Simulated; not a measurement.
**TiPt (Pm-3m): phonons and vibrational spectra**

Task: relax TiPt (Pm-3m), then find its harmonic phonons.

Main program and level: unnamed code; DFT PBEsol, scalar-relativistic, plane waves, PAW; PAW set soft_1.

## (1) The structure

The structure is cubic, space group Pm-3m (No. 221). Conventional cell: a = 3.192 Å, b = 3.192 Å, c = 3.192 Å, α = 90.00°, β = 90.00°, γ = 90.00°. Nearest to Ti lie 8 Pt at 2.76 Å. Nearest to Pt lie 8 Ti at 2.76 Å. Farther neighbours are not listed.

Structure file:

```cif
data_structure
_symmetry_space_group_name_H-M 'Pm-3m'
_symmetry_Int_Tables_number 221
_cell_length_a 3.1920
_cell_length_b 3.1920
_cell_length_c 3.1920
_cell_angle_alpha 90.000
_cell_angle_beta 90.000
_cell_angle_gamma 90.000
_cell_volume 32.52
loop_
_atom_site_label
_atom_site_type_symbol
_atom_site_symmetry_multiplicity
_atom_site_Wyckoff_symbol
_atom_site_fract_x
_atom_site_fract_y
_atom_site_fract_z
_atom_site_occupancy
Ti1 Ti 1 b 0.50000 0.50000 0.50000 1
Pt1 Pt 1 a 0.00000 0.00000 0.00000 1
```

## (2) Rough relaxation

The start is far from rest, so a relaxation with loose tolerances brings it close first.

The input, input.yaml:

```yaml
crystal:
  lattice:
    - [3.192, 0.0, 0.0]
    - [0.0, 3.192, 0.0]
    - [0.0, 0.0, 3.192]
  atoms:
    - { symbol: Ti, position: [0.5, 0.5, 0.5] }
    - { symbol: Pt, position: [0.0, 0.0, 0.0] }
kpoints:
  mp_grid: { grid: [6, 6, 6] }
hamiltonian:
  xc: pbesol
  pseudopotentials: { kind: paw, paw: { folder: soft_1 }, xc_functional: pbe }
scf:
  occupations: { method: gaussian, width: 0.1 }
output:
  forces: true
  stress: true
  eigenvalues: true
relax:
  adjacent_minimum: "off"
  f_tol: 0.05
  max_steps: 80
  cell: { stress_tol: 0.5 }
```

Command:

```
$ dft run input.yaml --threads 4 --pin off --max-ram 10240MiB --backend cpu --events-out ev --progress --plain --runs-dir out
```

Numbers of over 12 decimals in the logs are rounded to 6 here.

Output:

```text
The last accepted step is kept in <dir> (removed where the run ends without a failure and the disk answers)
Engine: dft, aarch64-unknown-linux-gnu
Pseudopotentials: kind: paw
Pseudopotential: Ti, paw, valence charge 12, recommended cutoff 420 eV (normal), soft_1/Ti.paw
Pseudopotential: Pt, paw, valence charge 18, recommended cutoff 420 eV (normal), soft_1/Pt.paw
Functional definition: PBEsol
[...]
--- Relaxed structure (4 steps of the walk, 3 accepted, 1 SCFs on fresh bases) ---
  F+E_penalty+E_count = -14860.88046528 eV   max|allowed force component| = 2.564e-30 eV/Å   (the final SCF, on the basis selected at the relaxed cell)
  cell:  # Å, volume = 30.8661 Å³
    - [3.136850, 0, 0]
    - [0, 3.136850, 0]
    - [0, 0, 3.136850]
  atoms:
    - { symbol: Ti, position: [0.5, 0.5, 0.5] }
    - { symbol: Pt, position: [0, 0, 0.0] }
[key lines of the parts left out:]
SCF converged after 6 iterations
Free energy (F): -14860.880465 eV
Fermi energy:    19.409587 eV
P = ⅓ Tr σ = -0.0115 GPa (-0.115 kbar)
```

Wall time 1.7 s (4 threads of Arm Neoverse V2, shared host); peak memory 0.31 GiB.

The steps of the relaxation:

```tsv
step	energy less that of the first step (eV)	largest force component (eV/Å)	pressure (GPa)	volume (Å³)
1	0.0000	0.0000	-9.47	32.52
2	0.0900	0.0000	20.22	28.42
3	-0.0509	0.0000	-1.48	31.09
4	-0.0521	0.0000	-0.03	30.87
5*	-0.0515	0.0000	-0.01	30.87
```

Relaxation steps marked * repeat the geometry before them on a plane-wave basis chosen anew for their cell, so energy and pressure can jump there. Relaxation step 2 was tried and not accepted.

The run keeps the 48 symmetry operations that it works with, so distortions that break them were not tested.

```tsv
conventional cell, symmetrised	before	after	change
a (Å)	3.192	3.137	-1.7 %
b (Å)	3.192	3.137	-1.7 %
c (Å)	3.192	3.137	-1.7 %
volume (Å³/atom)	16.26	15.43	-5.1 %
```

The relaxed structure:

```xyz
2
Lattice="3.1368 0.0000 0.0000 0.0000 3.1368 0.0000 0.0000 0.0000 3.1368" Properties=species:S:1:pos:R:3 pbc="T T T"
Ti    1.5684    1.5684    1.5684
Pt    0.0000    0.0000    0.0000
```

Numbers from this step:

```
pressure          : -0.01153 GPa
volume per atom   : 15.43 Å³
gap on the k-mesh : 0 eV
```

In this step the volume went from 16.26 to 15.43 Å³/atom.

## (3) Bringing the structure to rest

Harmonic phonons are second derivatives at a point where the forces vanish, and they are wanted at zero stress, so atoms and cell are relaxed first.

input.yaml, the sections that differ from step 2:

```yaml
crystal:
  lattice:
    - [3.136849871, 0.0, 0.0]
    - [0.0, 3.136849871, 0.0]
    - [0.0, 0.0, 3.136849871]
  atoms:
    - { symbol: Ti, position: [0.5, 0.5, 0.5] }
    - { symbol: Pt, position: [0.0, 0.0, 0.0] }
kpoints:
  mp_grid: { grid: [14, 14, 14] }
output:
  forces: true
  stress: true
  eigenvalues: true
  write_density: true
  write_potential: true
  elf: true
  volumetric_format: npy
relax:
  adjacent_minimum: "off"
  f_tol: 0.005
  max_steps: 80
  cell: { stress_tol: 0.05 }
# hamiltonian, scf: as in step 2
```

Output:

```text
[...]
Crystal: 2 atoms, lattice volume = 30.866 Å³
Basis set: ecut = 420 eV, 619 PW (Γ), exchange–correlation on 48×48×48 points (8 copies of the dense FFT grid, shifted against one another)
Bands: 19, of which v1, the nominal top of the filled ones, is band 15 counted from 1 (14 counted from 0)
Symmetry: 48 space group operations
[...]
k-points: 120 of 2744
[...]
SCF iter   1: F=—  HF=-14866.655963 eV  |F-HF|=—  |Δ(HF+E_count)|=         —  Δρ=3.51e-1  dr2=6.65e1  ethr=3.10e-3  ⟨swp⟩=4.1  Hψ=8676  notcnv=0
[...]
SCF iter  10: F=-14860.864203 eV  HF=-14860.864203 eV  |F-HF|=7.28e-11  |Δ(HF+E_count)|=   9.85e-9  Δρ=4.24e-7  dr2=8.34e-11  ethr=3.33e-10  ⟨swp⟩=6.9  Hψ=11530  notcnv=0
SCF 1 converged in 10 iterations: F = -14860.864203 eV  dr2 = 8.34e-11
[...]
relax step   1: F+E_penalty+E_count = -14860.86420273 eV  Δ(F+E_penalty+E_count) = +0.000e0 eV  max|allowed force component| = 2.768e-29 eV/Å  Δτ_max = 0.0000 Å  P = +0.533 GPa  Ω = 30.866 Å³  (10 SCF iters, dr2 threshold 1.00e-7 eV, accepted)
Crystal: 2 atoms, lattice volume = 31.048 Å³
[...]
SCF iter   6: F=-14860.864063 eV  HF=-14860.864063 eV  |F-HF|=2.87e-10  |Δ(HF+E_count)|=  4.00e-10  Δρ=9.50e-7  dr2=3.31e-10  ethr=8.80e-12  ⟨swp⟩=4.0  Hψ=11277  notcnv=0
SCF 2 converged in 6 iterations: F = -14860.864063 eV  dr2 = 3.31e-10
relax step   2: F+E_penalty+E_count = -14860.86406283 eV  Δ(F+E_penalty+E_count) = +1.399e-4 eV  max|allowed force component| = 7.231e-31 eV/Å  Δτ_max = 0.0000 Å  P = -0.659 GPa  Ω = 31.048 Å³  energy of the carried Pulay correction = -6.497e-5 eV  (6 SCF iters, dr2 threshold 2.00e-7 eV, rejected (line search))
Crystal: 2 atoms, lattice volume = 30.947 Å³
[...]
SCF iter   7: F=-14860.864308 eV  HF=-14860.864308 eV  |F-HF|=1.82e-12  |Δ(HF+E_count)|=  1.64e-11  Δρ=1.06e-7  dr2=3.85e-12  ethr=1.00e-12  ⟨swp⟩=5.0  Hψ=8775  notcnv=0
SCF 3 converged in 7 iterations: F = -14860.864308 eV  dr2 = 3.85e-12
relax step   3: F+E_penalty+E_count = -14860.86430802 eV  Δ(F+E_penalty+E_count) = -1.053e-4 eV  max|allowed force component| = 5.522e-30 eV/Å  Δτ_max = 0.0000 Å  P = -0.003 GPa  Ω = 30.947 Å³  energy of the carried Pulay correction = -2.903e-5 eV  (7 SCF iters, accepted)
[...]
SCF iter   9: F=-14860.864334 eV  HF=-14860.864334 eV  |F-HF|=1.82e-12  |Δ(HF+E_count)|=  1.82e-12  Δρ=3.04e-11  dr2=1.21e-19  ethr=1.00e-12  ⟨swp⟩=1.0  Hψ=5040  notcnv=0
SCF 4 converged in 9 iterations: F = -14860.864334 eV  dr2 = 1.21e-19
relax step   4: F+E_penalty+E_count = -14860.86433449 eV  Δ(F+E_penalty+E_count) = -2.647e-5 eV  max|allowed force component| = 2.761e-30 eV/Å  Δτ_max = 0.0000 Å  P = -0.004 GPa  Ω = 30.947 Å³  stress off target by 4.46e-3 GPa  SCF on the basis re-selected at this cell (its energy is not comparable with the rows above)  (9 SCF iters)
basis re-selected at this cell: Δ(F+E_penalty+E_count) = -2.647e-5 eV, ΔP = -0.001 GPa vs the last step (what re-selecting the basis moved, of the pressure what is left beyond the Pulay correction that the steps carried, after the strain that the cell walked since its last selection, with what the two solves' SCF thresholds leave and, on support functions, any second-order correction that the steps lacked; it is no m [...]
SCF converged after 9 iterations
Free energy (F): -14860.864334 eV
[...]
Internal energy: -14860.849477 eV  (E = F + TS)
E sigma→0 (E₀):  -14860.856906 eV
Entropy (-TS):   -0.014858 eV (-7.429 meV/atom)
Fermi energy:    19.318901 eV
[...]
--- Stress (GPa, compression-positive) ---
       -0.004457       0.000000       0.000000
        0.000000      -0.004457       0.000000
        0.000000       0.000000      -0.004457
  P = ⅓ Tr σ = -0.0045 GPa (-0.045 kbar)
--- Band table (eV; the first three rows and the last of 120) ---
  k-point 0: bands = [... 11 lower, 16.1715, 16.1715, 16.1715, 19.9706, 19.9706, 21.6768, 21.6768, 21.6768]
  k-point 1: bands = [... 11 lower, 16.1491, 16.1491, 16.1965, 19.8920, 19.9970, 21.5002, 21.5002, 21.6338]
  k-point 2: bands = [... 11 lower, 16.0873, 16.0873, 16.2686, 19.6681, 20.0608, 21.0750, 21.0750, 21.5116]
  k-point 119: bands = [... 11 lower, 17.2063, 17.2063, 17.2063, 17.8445, 17.8445, 21.6498, 21.6498, 23.4118]
--- Relaxed structure (3 steps of the walk, 2 accepted, 1 SCFs on fresh bases) ---
[...]
cell:  # Å, volume = 30.9474 Å³
    - [3.139604, 0, 0]
    - [0, 3.139604, 0.0]
    - [0, 0.0, 3.139604]
  atoms:
    - { symbol: Ti, position: [0.5, 0.5, 0.5] }
    - { symbol: Pt, position: [0, 0, 0] }
```

Wall time 4.3 s (4 threads); peak memory 0.39 GiB.

Little changed from the start: no atom moved by 0.005 Å and no cell edge by 0.1 %.

Numbers from this step:

```
pressure        : -0.004457 GPa
volume per atom : 15.47 Å³
```

ELF in the ac plane at fractional y = 0.000, with atoms of Pt within 0.2 Å of it. It is the smooth field of the valence electrons, not physical close to the nuclei.

Values, 16 rows by 16 columns:
```
0.60 0.59 0.57 0.55 0.47 0.34 0.28 0.28 0.28 0.28 0.28 0.34 0.47 0.55 0.57 0.59
0.58 0.57 0.56 0.52 0.42 0.32 0.29 0.30 0.30 0.30 0.29 0.32 0.42 0.52 0.56 0.57
0.56 0.55 0.52 0.44 0.36 0.31 0.33 0.33 0.32 0.33 0.33 0.31 0.36 0.44 0.52 0.55
0.48 0.47 0.42 0.36 0.32 0.34 0.36 0.35 0.34 0.35 0.36 0.34 0.32 0.36 0.42 0.47
0.35 0.34 0.32 0.31 0.34 0.37 0.37 0.34 0.33 0.34 0.37 0.37 0.34 0.31 0.32 0.34
0.27 0.28 0.29 0.33 0.36 0.37 0.34 0.30 0.29 0.30 0.34 0.37 0.36 0.33 0.29 0.28
0.27 0.28 0.30 0.33 0.35 0.34 0.30 0.26 0.24 0.26 0.30 0.34 0.35 0.33 0.30 0.28
0.27 0.28 0.30 0.32 0.34 0.33 0.29 0.24 0.22 0.24 0.29 0.33 0.34 0.32 0.30 0.28
0.27 0.28 0.30 0.33 0.35 0.34 0.30 0.26 0.24 0.26 0.30 0.34 0.35 0.33 0.30 0.28
0.27 0.28 0.29 0.33 0.36 0.37 0.34 0.30 0.29 0.30 0.34 0.37 0.36 0.33 0.29 0.28
0.35 0.34 0.32 0.31 0.34 0.37 0.37 0.34 0.33 0.34 0.37 0.37 0.34 0.31 0.32 0.34
0.48 0.47 0.42 0.36 0.32 0.34 0.36 0.35 0.34 0.35 0.36 0.34 0.32 0.36 0.42 0.47
0.56 0.55 0.52 0.44 0.36 0.31 0.33 0.33 0.32 0.33 0.33 0.31 0.36 0.44 0.52 0.55
0.58 0.57 0.56 0.52 0.42 0.32 0.29 0.30 0.30 0.30 0.29 0.32 0.42 0.52 0.56 0.57
0.60 0.59 0.57 0.55 0.47 0.34 0.28 0.28 0.28 0.28 0.28 0.34 0.47 0.55 0.57 0.59
0.63 0.60 0.58 0.56 0.48 0.35 0.27 0.27 0.27 0.27 0.27 0.35 0.48 0.56 0.58 0.60
```
Columns run along a (3.1 Å), rows up along c (3.1 Å). Atoms in or near the plane, at fractional coordinates: Pt at (0.00, 0.00).

Electrostatic potential energy in the ac plane at fractional y = 0.000, with atoms of Pt within 0.2 Å of it. With pseudopotentials it is smooth inside the atoms' cores, unlike the true potential.

Ten even steps from '0' (-55 eV) to '9' (21 eV):
```
0002589999985200
0013689999986310
1235799999997532
4567999999999765
7889999999999988
9999999999999999
9999999999999999
9999999999999999
9999999999999999
9999999999999999
7889999999999988
4567999999999765
1235799999997532
0013689999986310
0002589999985200
0001479999974100
```
Columns run along a (3.1 Å; values clipped at the 3rd and 97th percentile), rows up along c (3.1 Å). Atoms in or near the plane, at fractional coordinates: Pt at (0.00, 0.00).

Valence density in the ac plane at fractional y = 0.000, with atoms of Pt within 0.2 Å of it. It is the smooth field of the valence electrons, not physical close to the nuclei.

Ten even steps from '0' (0 e/Å³) to '9' (12 e/Å³):
```
9864100000001468
7652100000001256
4421000000000124
1110000000000011
0000000000000000
0000000000000000
0000000000000000
0000000000000000
0000000000000000
0000000000000000
0000000000000000
1110000000000011
4421000000000124
7652100000001256
9864100000001468
9974100000001479
```
Columns run along a (3.1 Å), rows up along c (3.1 Å). Atoms in or near the plane, at fractional coordinates: Pt at (0.00, 0.00).

In this step the volume went from 15.43 to 15.47 Å³/atom.

## (4) Tight relaxation

Phonons need a cell at rest on their own settings, so the relaxation is repeated with tight tolerances on forces and stress on the k mesh and occupations of the first response run.

The input, input.yaml:

```yaml
crystal:
  lattice:
    - [3.1396037082, 0.0, 0.0]
    - [0.0, 3.1396037082, 0.0]
    - [0.0, 0.0, 3.1396037082]
  atoms:
    - { symbol: Ti, position: [0.5, 0.5, 0.5] }
    - { symbol: Pt, position: [0.0, 0.0, 0.0] }
kpoints:
  mp_grid: { grid: [16, 16, 16] }
hamiltonian:
  xc: pbesol
  pseudopotentials: { kind: paw, paw: { folder: soft_1 }, xc_functional: pbe }
scf:
  occupations: { method: methfessel_paxton, width: 0.2 }
output:
  forces: true
  stress: true
  eigenvalues: true
relax:
  adjacent_minimum: "off"
  f_tol: 0.001
  max_steps: 60
  cell: { stress_tol: 0.01 }
```

Output:

```text
[...]
Crystal: 2 atoms, lattice volume = 30.947 Å³
Basis set: ecut = 420 eV, 619 PW (Γ), exchange–correlation on 48×48×48 points (8 copies of the dense FFT grid, shifted against one another)
Bands: 19, of which v1, the nominal top of the filled ones, is band 15 counted from 1 (14 counted from 0)
Symmetry: 48 space group operations
[...]
k-points: 165 of 4096
[...]
k-point 164: bands = [... 11 lower, 17.1977, 17.1977, 17.1977, 17.8454, 17.8454, 21.6340, 21.6340, 23.4081]
--- Relaxed structure (3 steps of the walk, 2 accepted, 1 SCFs on fresh bases) ---
[...]
cell:  # Å, volume = 30.9542 Å³
    - [3.139832, 0, 0.0]
    - [0, 3.139832, 0.0]
    - [0.0, 0.0, 3.139832]
  atoms:
    - { symbol: Ti, position: [0.5, 0.5, 0.5] }
    - { symbol: Pt, position: [0, 0, 0] }
[key lines of the parts left out:]
SCF converged after 7 iterations
Free energy (F): -14860.856283 eV
Fermi energy:    19.307281 eV
P = ⅓ Tr σ = 0.0000 GPa (0.000 kbar)
```

Wall time 5 s (4 threads); peak memory 0.41 GiB; 18 s of CPU time.

Little changed from the start: no atom moved by 0.005 Å and no cell edge by 0.1 %.

Numbers from this step:

- pressure: 3.20e-5 GPa
- volume per atom: 15.48 Å³

The forces vanish by symmetry and the pressure is 0.000 GPa, within the tolerances set. The cell now holds 15.48 Å³/atom.

## (5) Linear response at the zone centre

The zone centre comes first: it holds the modes that light can see, as far as symmetry allows. No field response is asked, since the mesh shows no gap.

input.yaml, the sections that differ from step 4:

```yaml
crystal:
  lattice:
    - [3.1398317154, 0.0, 0.0]
    - [0.0, 3.1398317154, 0.0]
    - [0.0, 0.0, 3.1398317154]
  atoms:
    - { symbol: Ti, position: [0.5, 0.5, 0.5] }
    - { symbol: Pt, position: [0.0, 0.0, 0.0] }
output:
  eigenvalues: true
phonons:
  method: dfpt
# kpoints, hamiltonian, scf: as in step 4
# relax: removed
```

Output:

```text
[...]
Crystal: 2 atoms, lattice volume = 30.954 Å³
Basis set: ecut = 420 eV, 619 PW (Γ), exchange–correlation on 48×48×48 points (8 copies of the dense FFT grid, shifted against one another)
Bands: 19, of which v1, the nominal top of the filled ones, is band 15 counted from 1 (14 counted from 0)
Symmetry: 48 space group operations
k-points: 405 of 4096 (irreducible under 8 space group operations, time reversal used)
[...]
SCF iter   1: F=—  HF=-14866.650301 eV  |F-HF|=—  |Δ(HF+E_count)|=         —  Δρ=3.51e-1  dr2=6.68e1  ethr=3.10e-3  ⟨swp⟩=4.5  Hψ=62319  notcnv=0
automatic band count: the SCF goes on with 23 bands, as 19 were too few: they end inside the smearing window of the response
[...]
SCF iter   2: F=—  HF=-14863.866035 eV  |F-HF|=—  |Δ(HF+E_count)|=    2.78e0  S|Δr|=    0.00e0  Δρ=2.72e-1  dr2=4.10e1  ethr=3.10e-3  ⟨swp⟩=2.3  Hψ=18040  notcnv=0  defer=545
[...]
SCF iter  11: F=-14860.856283 eV  HF=-14860.856283 eV  |F-HF|=3.64e-12  |Δ(HF+E_count)|=  1.82e-11  S|Δr|=    0.00e0  Δρ=5.85e-8  dr2=1.46e-12  ethr=1.00e-12  ⟨swp⟩=10.0  Hψ=40938  notcnv=0
SCF 1 converged in 11 iterations: F = -14860.856283 eV  dr2 = 1.46e-12
[...]
DFPT response loops at Γ: preconditioner auto → Kerker (q_TF=auto, 2.714 Å⁻¹) (partly filled bands, converged f_vac=0.000); β = 1.00, the filter's whole step (`scf.mixing.beta` (0.50) is not read by the response loops under this deck's `scf.mixing.preconditioner`; to damp them name `kerker` or `kerker_dos`, under which they read `scf.mixing.beta`, and type it under 1.00, their step now; both keys bind the ground state too); Broyden in place of MSR1
SCF converged after 11 iterations
[...]
Free energy (F): -14860.856283 eV
[...]
Internal energy: -14860.856786 eV  (E = F + TS)
E sigma→0 (E₀):  -14860.856408 eV
Entropy (-TS):   0.000503 eV (0.252 meV/atom)
Fermi energy:    19.307281 eV
[...]
--- Band table (eV; the first three rows and the last of 405) ---
  k-point 0: bands = [... 11 lower, 16.1701, 16.1701, 16.1701, 19.9600, 19.9600, 21.6631, 21.6631, 21.6631, ... 4 higher]
  k-point 1: bands = [... 11 lower, 16.1529, 16.1529, 16.1893, 19.8997, 19.9804, 21.5261, 21.5261, 21.6301, ... 4 higher]
  k-point 2: bands = [... 11 lower, 16.1045, 16.1045, 16.2453, 19.7257, 20.0330, 21.1813, 21.1813, 21.5350, ... 4 higher]
  k-point 404: bands = [... 11 lower, 17.1977, 17.1977, 17.1977, 17.8454, 17.8454, 21.6340, 21.6340, 23.4081, ... 4 higher]
--- Phonons (Γ-DFPT): 2 representative perturbations + reference, on 405 of 4096 k-points (Σ response iterations 6) ---
  k mesh reduced under 8 symmetry operations, with k and −k counted as one. Each operation leaves every solved perturbation unchanged. A smaller set is not used because it would not reduce the number of displacements times k-points to solve
  ASR residual: 5.311e-5 → 0.000e0 eV/Å²; symmetrization residual: 2.944e-6 eV/Å²
  ASR residual per site (eV/Å²): 2.63e-6 5.31e-5
  Γ frequencies (cm⁻¹): 0.00 0.00 0.00 148.93 148.93 148.93
  non-analytic LO–TO correction: not included (Born effective charges unavailable; polar crystals: no LO–TO splitting at Γ)
```

Run time: 18 s. Hardware: 4 threads; peak memory 1 GiB; 65 s of CPU time.

The column dr2 measures how far the density is from self-consistency, as an energy; F and HF (Harris–Foulkes) agree once it is small.

Numbers from this step:

```
sum-rule residual before enforcement                    : 5.31e-5 eV/Å²
point group                                             : m-3m
highest optical mode at the zone centre (no LO-TO term) : 148.9 cm⁻¹
lowest optical zone-centre mode                         : 148.9 cm⁻¹
```

Patterns of degenerate modes are one choice out of their space. Modes at Γ, with each element's share of the kinetic energy:

```tsv
mode	frequency (cm⁻¹)	symmetry	Ti %	Pt %
1	0.0	acoustic	20	80
2	0.0	acoustic	20	80
3	0.0	acoustic	20	80
4	148.9	T1u	80	20
5	148.9	T1u	80	20
6	148.9	T1u	80	20
```

Displacements in mode 6 (148.9 cm⁻¹), the largest set to 1:
```
Ti1  1.00  0.00  0.00
Pt2 -0.25  0.00  0.00
```

Before it was imposed, the acoustic sum rule was missed by 5.3e-5 eV/Å². Small misses are needed for a sound result but don't prove that mesh and cutoff are converged. The lowest optical mode is real, 149 cm⁻¹.

(Continued in part 2 of 2.)

[Logs are printed without paths, hosts, clocks, repeated set-up lines and the standing remarks that a program may print on its own settings, such as how far it seeks lower states.]

[Hosts, paths, dates, database ids (printed as entryN), source tags and the programs' standing remarks are cut or masked in the printed files.]
